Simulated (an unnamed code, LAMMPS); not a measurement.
## How settings change the result for liquid 1,3,5-triphenylbenzene at 473 K (126 atoms)

One fixed geometry of liquid 1,3,5-triphenylbenzene at 473 K (126 atoms) is solved on a ladder of settings. A setting counts as converged where the r.m.s. difference of forces stays under 1 % of the r.m.s. force.

Calculated with the unnamed code; Kohn-Sham DFT, PBE+D3(BJ), PAW (set soft_2), plane waves.

Measured values to set the calculation against. Mo K-alpha wide-angle X-ray scattering in transmission on the liquid in a heated cell, with the C-H distance assigned from a maximum of the differential radial distribution function (“X-ray diffraction study of structure and molecular correlations in   liquid 1,3,5triphenylbenzene at 473 K”, 2019, arxiv:1908.02165): nearest C–H distance 1.1 Å at 473 K; nearest C–C distance 1.38 Å at 473 K.

### 1. Set-up

The cell holds 126 atoms: 72 C and 54 H. Its edges and angles: a = 11.401 Å, b = 11.401 Å, c = 11.401 Å, α = 90.0°, β = 90.0°, γ = 90.0°. 3 1,3,5-triphenylbenzene placed at random, at 1.03 g/cm³; overlaps pushed apart, then 10 ps at 573 K with MMFF94 bonds, angles, torsions, charges and radii (Halgren, J. Comput. Chem. 17, 490 (1996)) in harmonic and 12-6 forms. Snapshot after 20 ps at 473 K and fixed volume.

Before any run, some limits are plain. The network of contacts between molecules at the start is that of the classical potential that made the cell, and needn't be the one that DFT or experiment would give. The density was typed from a rule of thumb and may lie off the real one at this temperature. Only the Γ point is sampled in the main run, in a cell whose shortest periodic width is 11 Å.

### 2. Making the structure

A classical potential makes the cell, at a small fraction of what the same run would cost in DFT.

This step: classical MD, MMFF94 bonds, angles, torsions, charges and radii (Halgren, J. Comput. Chem. 17, 490 (1996)) in harmonic and 12-6 forms (LAMMPS 22 Jul 2025 - Update 4).

Input file in.lmp:

```
# liquid 1,3,5-triphenylbenzene
units real
atom_style full
boundary p p p
bond_style harmonic
angle_style harmonic
dihedral_style opls
improper_style harmonic
special_bonds lj 0 0 0.5 coul 0 0 0.75
read_data data.lmp
neigh_modify delay 0 every 1 check yes one 4000
comm_modify cutoff 12.0
timestep 0.5
thermo_style custom step time temp pe press density
thermo_modify norm yes
# push overlapping molecules apart
pair_style soft 2.6
pair_coeff * * 0.0
variable a equal ramp(1,60)
fix ad all adapt 1 pair soft a * * v_a
velocity all create 573 765727 mom yes dist gaussian
fix lim all nve/limit 0.03
fix lan all langevin 573 573 50 765728 zero yes
thermo 1000
run 3000 post no
unfix ad
pair_style lj/cut/coul/long 9.0
pair_modify mix arithmetic tail yes
pair_coeff 1 1 0.0678 3.5860   # C
pair_coeff 2 2 0.0216 2.5400   # H
kspace_style pppm 1.0e-4
thermo 100
minimize 1e-5 1e-3 300 3000
reset_timestep 0
# [... 14 lines left out ...]
compute msd all msd com yes
thermo 5000
fix md all nvt temp 473 473 100
run 20000 post no
print "== T473: mean square displacement over the hold $(c_msd[4]:%.2f) A^2"
unfix md
uncompute msd
write_dump all custom T473.dump id type xs ys zs modify sort id
```

The run is started by

```sh
$ lmp -in in.lmp -log none -nocite
```

Numbers of over 12 decimals in the logs are rounded to 6 here.

What it wrote:

```text
LAMMPS (22 Jul 2025 - Update 4)
Reading data file ...
  orthogonal box = (0 0 0) to (11.40104 11.40104 11.40104)
  126 atoms
  orthogonal box = (0 0 0) to (11.40104 11.40104 11.40104)
  135 bonds
  216 angles
  324 dihedrals
  72 impropers
   Step          Time           Temp          PotEng         Press         Density
         0   0              573            1.0022997     -31194.051      1.0299995
      1000   500            578.55709      2.1667544      12388.637      1.0299995
      2000   1000           554.2472       2.4435546      16747.811      1.0299995
      3000   1500           435.40822      2.1979538      6335.1614      1.0299995
PPPM initialization ...
  G vector (1/distance) = 0.26672562
  grid = 5 5 5
  estimated relative force accuracy = 1.666345e-05
   Step          Time           Temp          PotEng         Press         Density
[... 14 lines left out ...]
      2000   1000           555.07919      2.0483771      848.81035      1.0299995
   Step          Time           Temp          PotEng         Press         Density
      2000   1000           555.07919      2.0483771      848.81035      1.0299995
[... 5 lines left out ...]
   Step          Time           Temp          PotEng         Press         Density
[... 4 lines left out ...]
   Step          Time           Temp          PotEng         Press         Density
[... 2 lines left out ...]
     25000   24000          477.77562      1.6748675     -2763.8228      1.0299995
     30000   29000          465.344        1.7906022      9856.954       1.0299995
     35000   34000          403.18762      1.9540718      11951.098      1.0299995
     37000   36000          426.46998      1.7828909      4768.7808      1.0299995
== T473: mean square displacement over the hold 1.08 A^2
```

The input also reads data.lmp (atoms, bonds and types; not printed here).

### 3. Plane-wave single point

This run is the reference for what follows, at a cutoff of 420 eV.

Input file input.yaml:

```yaml
crystal:
  lattice:
    - [11.40104, 0.0, 0.0]
    - [0.0, 11.40104, 0.0]
    - [0.0, 0.0, 11.40104]
  atoms:
    - { symbol: C, position: [0.94218, 0.3243, 0.18666] }
    - { symbol: C, position: [0.93082, 0.28107, 0.07594] }
    - { symbol: C, position: [0.95306, 0.34381, 0.98017] }
    - { symbol: C, position: [0.98294, 0.46042, 0.98383] }
    - { symbol: C, position: [0.00706, 0.50601, 0.09745] }
    - { symbol: C, position: [0.98268, 0.44352, 0.2] }
    - { symbol: C, position: [0.01376, 0.49063, 0.314] }
    - { symbol: C, position: [0.94862, 0.48777, 0.4152] }
    - { symbol: C, position: [0.97888, 0.53912, 0.52] }
    - { symbol: C, position: [0.90089, 0.52144, 0.6217] }
    - { symbol: C, position: [0.85472, 0.41283, 0.6425] }
    - { symbol: C, position: [0.77243, 0.40075, 0.7287] }
    - { symbol: C, position: [0.73464, 0.49291, 0.80115] }
    - { symbol: C, position: [0.79281, 0.59842, 0.78314] }
    - { symbol: C, position: [0.87642, 0.61668, 0.69581] }
    - { symbol: C, position: [0.0855, 0.59676, 0.52778] }
    - { symbol: C, position: [0.15538, 0.60462, 0.43246] }
    - { symbol: C, position: [0.243, 0.69103, 0.43333] }
    - { symbol: C, position: [0.26496, 0.76001, 0.33079] }
    - { symbol: C, position: [0.34403, 0.85217, 0.3367] }
    - { symbol: C, position: [0.40764, 0.88148, 0.44168] }
    - { symbol: C, position: [0.38429, 0.82119, 0.53848] }
    - { symbol: C, position: [0.30492, 0.71904, 0.53584] }
    - { symbol: C, position: [0.11632, 0.55466, 0.33048] }
    - { symbol: H, position: [0.93049, 0.27087, 0.26307] }
    - { symbol: H, position: [0.90212, 0.19015, 0.06754] }
    - { symbol: H, position: [0.95648, 0.29519, 0.89971] }
    - { symbol: H, position: [0.00505, 0.51033, 0.909] }
    - { symbol: H, position: [0.04892, 0.59487, 0.09777] }
    - { symbol: H, position: [0.86385, 0.44924, 0.40559] }
    - { symbol: H, position: [0.84692, 0.35566, 0.57423] }
    - { symbol: H, position: [0.73094, 0.31719, 0.74066] }
    [... 88 atom lines left out ...]
    - { symbol: H, position: [0.33991, 0.28466, 0.50959] }
    - { symbol: H, position: [0.15089, 0.25832, 0.60227] }
    - { symbol: H, position: [0.97769, 0.16567, 0.48722] }
    - { symbol: H, position: [0.01254, 0.1063, 0.30034] }
    - { symbol: H, position: [0.20082, 0.13612, 0.18727] }
    - { symbol: H, position: [0.40341, 0.4202, 0.38446] }
kpoints:
  mp_grid: { grid: [1, 1, 1] }
hamiltonian:
  xc: pbe
  dispersion: d3bj
scf:
  occupations: { method: gaussian, width: 0.025 }
output:
  forces: true
  stress: true
  populations: true
  dos:
    method: { smearing: { sigma: 0.08 } }
    de: 0.1
    projected: { site_lists: { C: [C], H: [H] } }
  eigenvalues: true
  write_density: true
  write_potential: true
  volumetric_format: npy
  elf: true
```

The run is started by

```sh
$ dft run input.yaml --threads 4 --pin off --max-ram 8192MiB --backend cpu --events-out ev --progress --plain --runs-dir out
```

What it wrote:

```text
Engine: dft, aarch64-unknown-linux-gnu
Pseudopotentials: kind: paw
Pseudopotential: C, paw, valence charge 4, recommended cutoff 420 eV (normal), C.paw
Pseudopotential: H, paw, valence charge 1, recommended cutoff 420 eV (normal), H.paw
Functional definition: PBE
  parameter kappa = 0.804
  parameter beta = 0.066725
  exchange = pbe_x(kappa = kappa, mu = beta*pi^2/3)
  correlation = pbe_c(beta = beta)
Crystal: 126 atoms, lattice volume = 1481.950 Å³
Basis set: ecut = 420 eV, 28887 PW (Γ), exchange–correlation on 160×160×160 points (8 copies of the dense FFT grid, shifted against one another)
Bands: 297, of which v1, the nominal top of the filled ones, is band 171 counted from 1 (170 counted from 0)
Symmetry: 1 space group operations
Space group: P1 (ITA 1), of the structure as read, at distance tolerance 1.1e-4 Å
k-points: 1
Non-local potential: C, projectors of the file, l = 0: 2, l = 1: 2, l = 2: 1
Non-local potential: H, projectors of the file, l = 0: 2, l = 1: 1
PAW form: soft (Blöchl's): semilocal exchange-correlation on the pseudo side does not see the compensation charge
PAW one-centre angular grid: C, 110 points (default); XC on 64 Gauss nodes
PAW one-centre angular grid: H, 110 points (default); XC on 64 Gauss nodes
Initial density: superposition of atomic densities (neutral atoms: chi_scale 0, normalization atom), corrected by the library's trained network
Initial wavefunctions: pseudopotential atomic-orbital guess
Functional: x = pbe(κ = 0.804, μ = 0.219515), c = pbe(β = 0.066725)
SCF iter   1: F=—  HF=-18925.856180 eV  |F-HF|=—  |Δ(HF+E_count)|=         —  Δρ=3.52e-3  dr2=2.30e-1  ethr=1.77e-3  ⟨swp⟩=6.0  Hψ=1365  notcnv=0  defer=66
preconditioner: auto → Resta (q_TF=auto, 2.137 Å⁻¹)  ε∞=2.5  [insulator: Δε(μ)=3.249 eV  Ē_g=14.725 eV  σ=0.025 eV  W_gap=1.00  n_scr=250 (ndim 8)  ℏωp=17.8 eV  f_vac=0.258  D(μ)=0.00/eV (n_scr^D=0)  ε∞_Penn≈2.5]
SCF iter   2: F=—  HF=-18925.841193 eV  |F-HF|=—  |Δ(HF+E_count)|=   1.50e-2  Δρ=1.78e-3  dr2=4.23e-2  ethr=6.72e-5  ⟨swp⟩=2.0  Hψ=416  notcnv=0  defer=121
SCF iter   3: F=—  HF=-18925.852343 eV  |F-HF|=—  |Δ(HF+E_count)|=   1.12e-2  Δρ=7.25e-4  dr2=9.45e-3  ethr=1.24e-5  ⟨swp⟩=2.0  Hψ=315  notcnv=0  defer=121
SCF iter   4: F=—  HF=-18925.853683 eV  |F-HF|=—  |Δ(HF+E_count)|=   1.34e-3  Δρ=1.95e-4  dr2=9.10e-4  ethr=2.76e-6  ⟨swp⟩=2.0  Hψ=327  notcnv=0  defer=121
SCF iter   5: F=—  HF=-18925.853885 eV  |F-HF|=—  |Δ(HF+E_count)|=   2.02e-4  Δρ=8.28e-5  dr2=1.64e-4  ethr=2.66e-7  ⟨swp⟩=2.0  Hψ=336  notcnv=0  defer=121
SCF iter   6: F=—  HF=-18925.853833 eV  |F-HF|=—  |Δ(HF+E_count)|=   5.15e-5  Δρ=3.23e-5  dr2=2.25e-5  ethr=4.81e-8  ⟨swp⟩=2.0  Hψ=336  notcnv=0  defer=121
SCF iter   7: F=—  HF=-18925.853969 eV  |F-HF|=—  |Δ(HF+E_count)|=   1.35e-4  Δρ=1.21e-5  dr2=3.83e-6  ethr=6.59e-9  ⟨swp⟩=2.0  Hψ=409  notcnv=0  defer=121
SCF iter   8: F=—  HF=-18925.853967 eV  |F-HF|=—  |Δ(HF+E_count)|=   1.21e-6  Δρ=3.55e-6  dr2=3.15e-7  ethr=1.12e-9  ⟨swp⟩=2.0  Hψ=327  notcnv=0  defer=121
SCF iter   9: F=-18925.853967 eV  HF=-18925.853967 eV  |F-HF|=5.63e-8  |Δ(HF+E_count)|=   8.78e-8  Δρ=1.71e-6  dr2=6.93e-8  ethr=2.92e-11  ⟨swp⟩=25.0  Hψ=2603  notcnv=0
SCF 1 converged in 9 iterations: F = -18925.853967 eV  dr2 = 6.93e-8
  greatest PAW one-centre occupation: 0.702 electrons in one spin orbital (limit 2), on the C atom at site 51 (counted from 0), in its partial waves of l = 0
WARN: The input density's exchange-correlation potential varies sharply where the density is thin. Do not read a vacuum level from v_tot or v_xc, or from such a field of the output density. On a cell that repeats whose density bears no net charge and no dipole along the vacuum's axis use v_es (v_loc + v_h of the components); [...]
SCF converged after 9 iterations
Free energy (F): -18925.853967 eV
Harris-Foulkes:  -18925.853967 eV  (|F-HF|=5.63e-8)
Internal energy: -18925.853967 eV  (E = F + TS)
E sigma→0 (E₀):  -18925.853967 eV
Fermi energy:    1.396936 eV
--- Per-component energies (eV) ---
  E_band       = -2429.818308
  E_kinetic    = 7306.510120
  E_local      = -24183.978746  (includes V_loc(G=0)·N_el)
  E_nonlocal   = 2080.702435
  E_hartree    = 8899.877708
  E_xc         = -3940.221951
  E_vxc        = -4899.295599  (∫ρ·V_xc dr)
  E_paw        = -7188.273113  (= ΣΔE_a)
  E_vpaw       = -533.431565  (= ΣTr[D̂ρ^β])
  E_aug_tail   = -0.074229  (compensation charges beyond the density's cutoff)
  E_ewald      = -1891.938665
  E_disp       = -8.457525  (pairwise vdW)
  E_smearing   = -0.000000  (= −TS)
  E_closure    = 0.000000  (closes the sum)
  Σ components = -18925.853967   (vs F -18925.853967, Δ=0.00e0)
--- Forces (eV/Å), atoms counted from 1 ---
  atom   1  C      0.46173609     2.50706036     0.81117482
  atom   2  C     -0.92894344    -2.63356946     1.98938086
  atom   3  C      0.33175785     0.74655678    -2.85415361
  atom   4  C      0.90692106    -0.04762426     2.48321074
  atom   5  C     -0.05704233     1.11777325    -1.29649936
  atom   6  C     -0.06419466    -1.48600129    -0.50192015
  atom   7  C      1.01882291     1.15090028     1.17454388
  atom   8  C     -1.58393097    -1.11714210    -0.50018109
  atom   9  C      0.01372321    -0.64451880     0.66377430
  atom  10  C      1.47760430     2.06319464    -0.41578784
  atom  11  C     -1.18674549     1.44079893     1.06896150
  atom  12  C     -1.22338963    -0.10806827     1.56148703
  atom  13  C      1.42875741    -0.59728131    -1.48453635
  atom  14  C     -0.80323815     2.18948390     1.58439927
[...]
atom 125  H     -0.17757810     0.02163076    -0.84959319
  atom 126  H     -0.00238425     0.24189437     0.33857592
  max |Σ_I F_I| component: 3.55e-5 eV/Å
--- Stress (GPa, compression-positive) ---
        2.428096       0.071289      -1.609356
        0.071288       3.795880      -0.307465
       -1.609354      -0.307466       3.533593
  P = ⅓ Tr σ = 3.2525 GPa (32.525 kbar)
--- Band table (eV) ---
  k-point 0: bands = ["-17.0381", "-17.0035", "-16.9868", "-16.6000", [... 281 levels ...], "10.5560", "10.6161", "10.6395", "10.7213", "10.7259", "10.8019", "10.8167", "10.8857", "10.9345", "10.9556", "10.9802", "11.0006"]
--- Löwdin populations: 126 sites ---
  site symbol       q [e]
     0      C      4.1275
     1      C      4.1235
     2      C      4.1256
[...]
125      H      0.8089
  spilling = 0.012425 (of n_electrons = 342.000000)
```

The job ended after 18 s (4 threads of Arm Neoverse V2, shared host; peak memory 1.5 GiB).

Reading the cycles: dr2 is the Hartree energy of the density residual (eV), the measure of convergence; HF is the Harris–Foulkes estimate of the energy, which meets the free energy F at convergence.

The program notes that the exchange-correlation potential is rough where the density is thin.

Read from the output:

| Quantity | Value |
| --- | --- |
| free energy | -18925.8540 eV |
| free energy per atom | -150.2052 eV/atom |
| SCF cycles | 9 |
| pressure | 3.253 GPa |
| r.m.s. force component | 1.228 eV/Å |
| longest force | 4.69 eV/Å |
| Fermi energy | 1.397 eV |
| gap (highest filled to lowest empty level) | 3.183 eV |
| spilling of the projection | 0.01243 |

The r.m.s. force component of 1.2 eV/Å and the pressure of 3.3 GPa set the scale for the differences below.

### 4. Support functions high

The cell is solved in localised support functions.

This step: Kohn-Sham DFT, PBE+D3(BJ), PAW (set soft_2), localised support functions (high) (unnamed code).

input.yaml, the sections that differ from step 3:

```yaml
scf:
  occupations: { method: gaussian, width: 0.025 }
  eigensolver: { kind: { support_functions: { accuracy: high } } }
  max_iter: 150
output:
  forces: true
  stress: true
  populations: true
  dos:
    method: { smearing: { sigma: 0.1 } }
    de: 0.1
    projected: { site_lists: { C: [C], H: [H] } }
  eigenvalues: true
# crystal, kpoints, hamiltonian: as in step 3
```

What it wrote:

```text
Warning: scf.eigensolver.kind.support_functions: disabling space-group detection — the functions' gradient is summed over unrotated k-points, so no spatial operation reduces the k-mesh or symmetrises the density; time reversal is kept, so that k and −k are solved as one point where they differ and the mesh holds both, and exact exchange and, on two spinor components, a DFT+U term hold to it where the run has them: [...]
settings of this run that can trade accuracy for cost: scf.eigensolver.kind.support_functions [...]
[...]
Crystal: 126 atoms, lattice volume = 1481.950 Å³
Basis set: ecut = 420 eV, 28887 PW (Γ), exchange–correlation on 180×180×180 points (8 copies of the dense FFT grid, shifted against one another)
Bands: 206, of which v1, the nominal top of the filled ones, is band 171 counted from 1 (170 counted from 0)
Symmetry: 1 space group operations
k-points: 1
[...]
SCF iter   1: F=—  HF=-18959.140557 eV  |F-HF|=—  |Δ(HF+E_count)|=         —  Δρ=1.12e-1  dr2=2.20e2  ethr=1.00e-1
[...]
SCF iter  16: F=—  HF=-18926.295956 eV  |F-HF|=—  |Δ(HF+E_count)|=   1.26e-4  Δρ=4.10e-7  dr2=7.50e-9  ethr=7.94e-12  κ⁻¹=1.7e-5(r=7)
SCF iter  17: F=-18926.296040 eV  HF=-18926.296040 eV  |F-HF|=7.42e-10  |Δ(HF+E_count)|=   8.34e-5  Δρ=1.99e-7  dr2=1.55e-9  ethr=2.19e-12
SCF 1 converged in 17 iterations: F = -18926.296906 eV  dr2 = 1.55e-9
[...]
output.dos: on the support functions the solved levels are converged up to 3.260 eV from the Fermi level, so that the curves end at 2.666 eV, below the run's highest bands: a larger scf.n_extra_bands or scf.max_iter (beside forces or a stress its default or more) can extend them
SCF converged after 17 iterations
Stability not checked: this state was not tested for a lower state beside it, because the mixer in use, unlike msr1, does not test its closes by its own steps (another_mixer; see scf.mixing.algorithm and scf.lower_state_search)
Free energy (F): -18926.296906 eV
[...]
Internal energy: -18926.296906 eV  (E = F + TS)
E sigma→0 (E₀):  -18926.296906 eV
Fermi energy:    1.396291 eV
[...]
Σ components = -18926.296906   (vs F -18926.296906, Δ=0.00e0)
--- Forces (eV/Å), atoms counted from 1 ---
  atom   1  C      0.46025559     2.50197740     0.81812407
  atom   2  C     -0.93098031    -2.64015670     1.98714497
  atom   3  C      0.33186392     0.74171285    -2.85994232
  atom   4  C      0.90895140    -0.04417762     2.47578479
[...]
atom 126  H      0.00195841     0.23641454     0.33367398
  max |Σ_I F_I| component: 4.74e-4 eV/Å
--- Stress (GPa, compression-positive) ---
        2.409141       0.065040      -1.605037
        0.065038       3.770198      -0.308241
       -1.605036      -0.308242       3.506213
  P = ⅓ Tr σ = 3.2285 GPa (32.285 kbar)
--- Band table (eV) ---
[...]
--- Löwdin populations: 126 sites ---
  site symbol       q [e]
     0      C      4.1275
     1      C      4.1234
     2      C      4.1255
[...]
125      H      0.8090
  spilling = 0.012420 (of n_electrons = 342.000000)
[...]
```

Run time: 5.5 min. Hardware: 4 threads; peak memory 5.3 GiB; 22 min of CPU time.

The program notes that the band table was not solved further than the SCF left it and it switched symmetry off.

Keys that differ from the reference: support_functions.accuracy = "high" and scf.max_iter = 150.

Forces differ from the reference by 4.5 meV/Å r.m.s., 0.36 % of their size, within a tolerance of 1 %; the energy by -3.5 meV/atom and the pressure by -0.024 GPa. It took 5.5 min and 17 cycles; the reference's time can't be set against it, since the two runs asked for unlike analyses.

[end of part 1 of 4]

[Logs are printed without paths, hosts, clocks, repeated set-up lines and the standing remarks that a program may print on its own settings, such as how far it seeks lower states.]

[Hosts, paths, dates, database ids (printed as entryN), source tags and the programs' standing remarks are cut or masked in the printed files.]

[The MMFF94 radii named for the starting cell were scaled by 0.96; in molecules described by MMFF94, hydrogen bound to N, O or S took a small fixed 12-6 site in their place.]
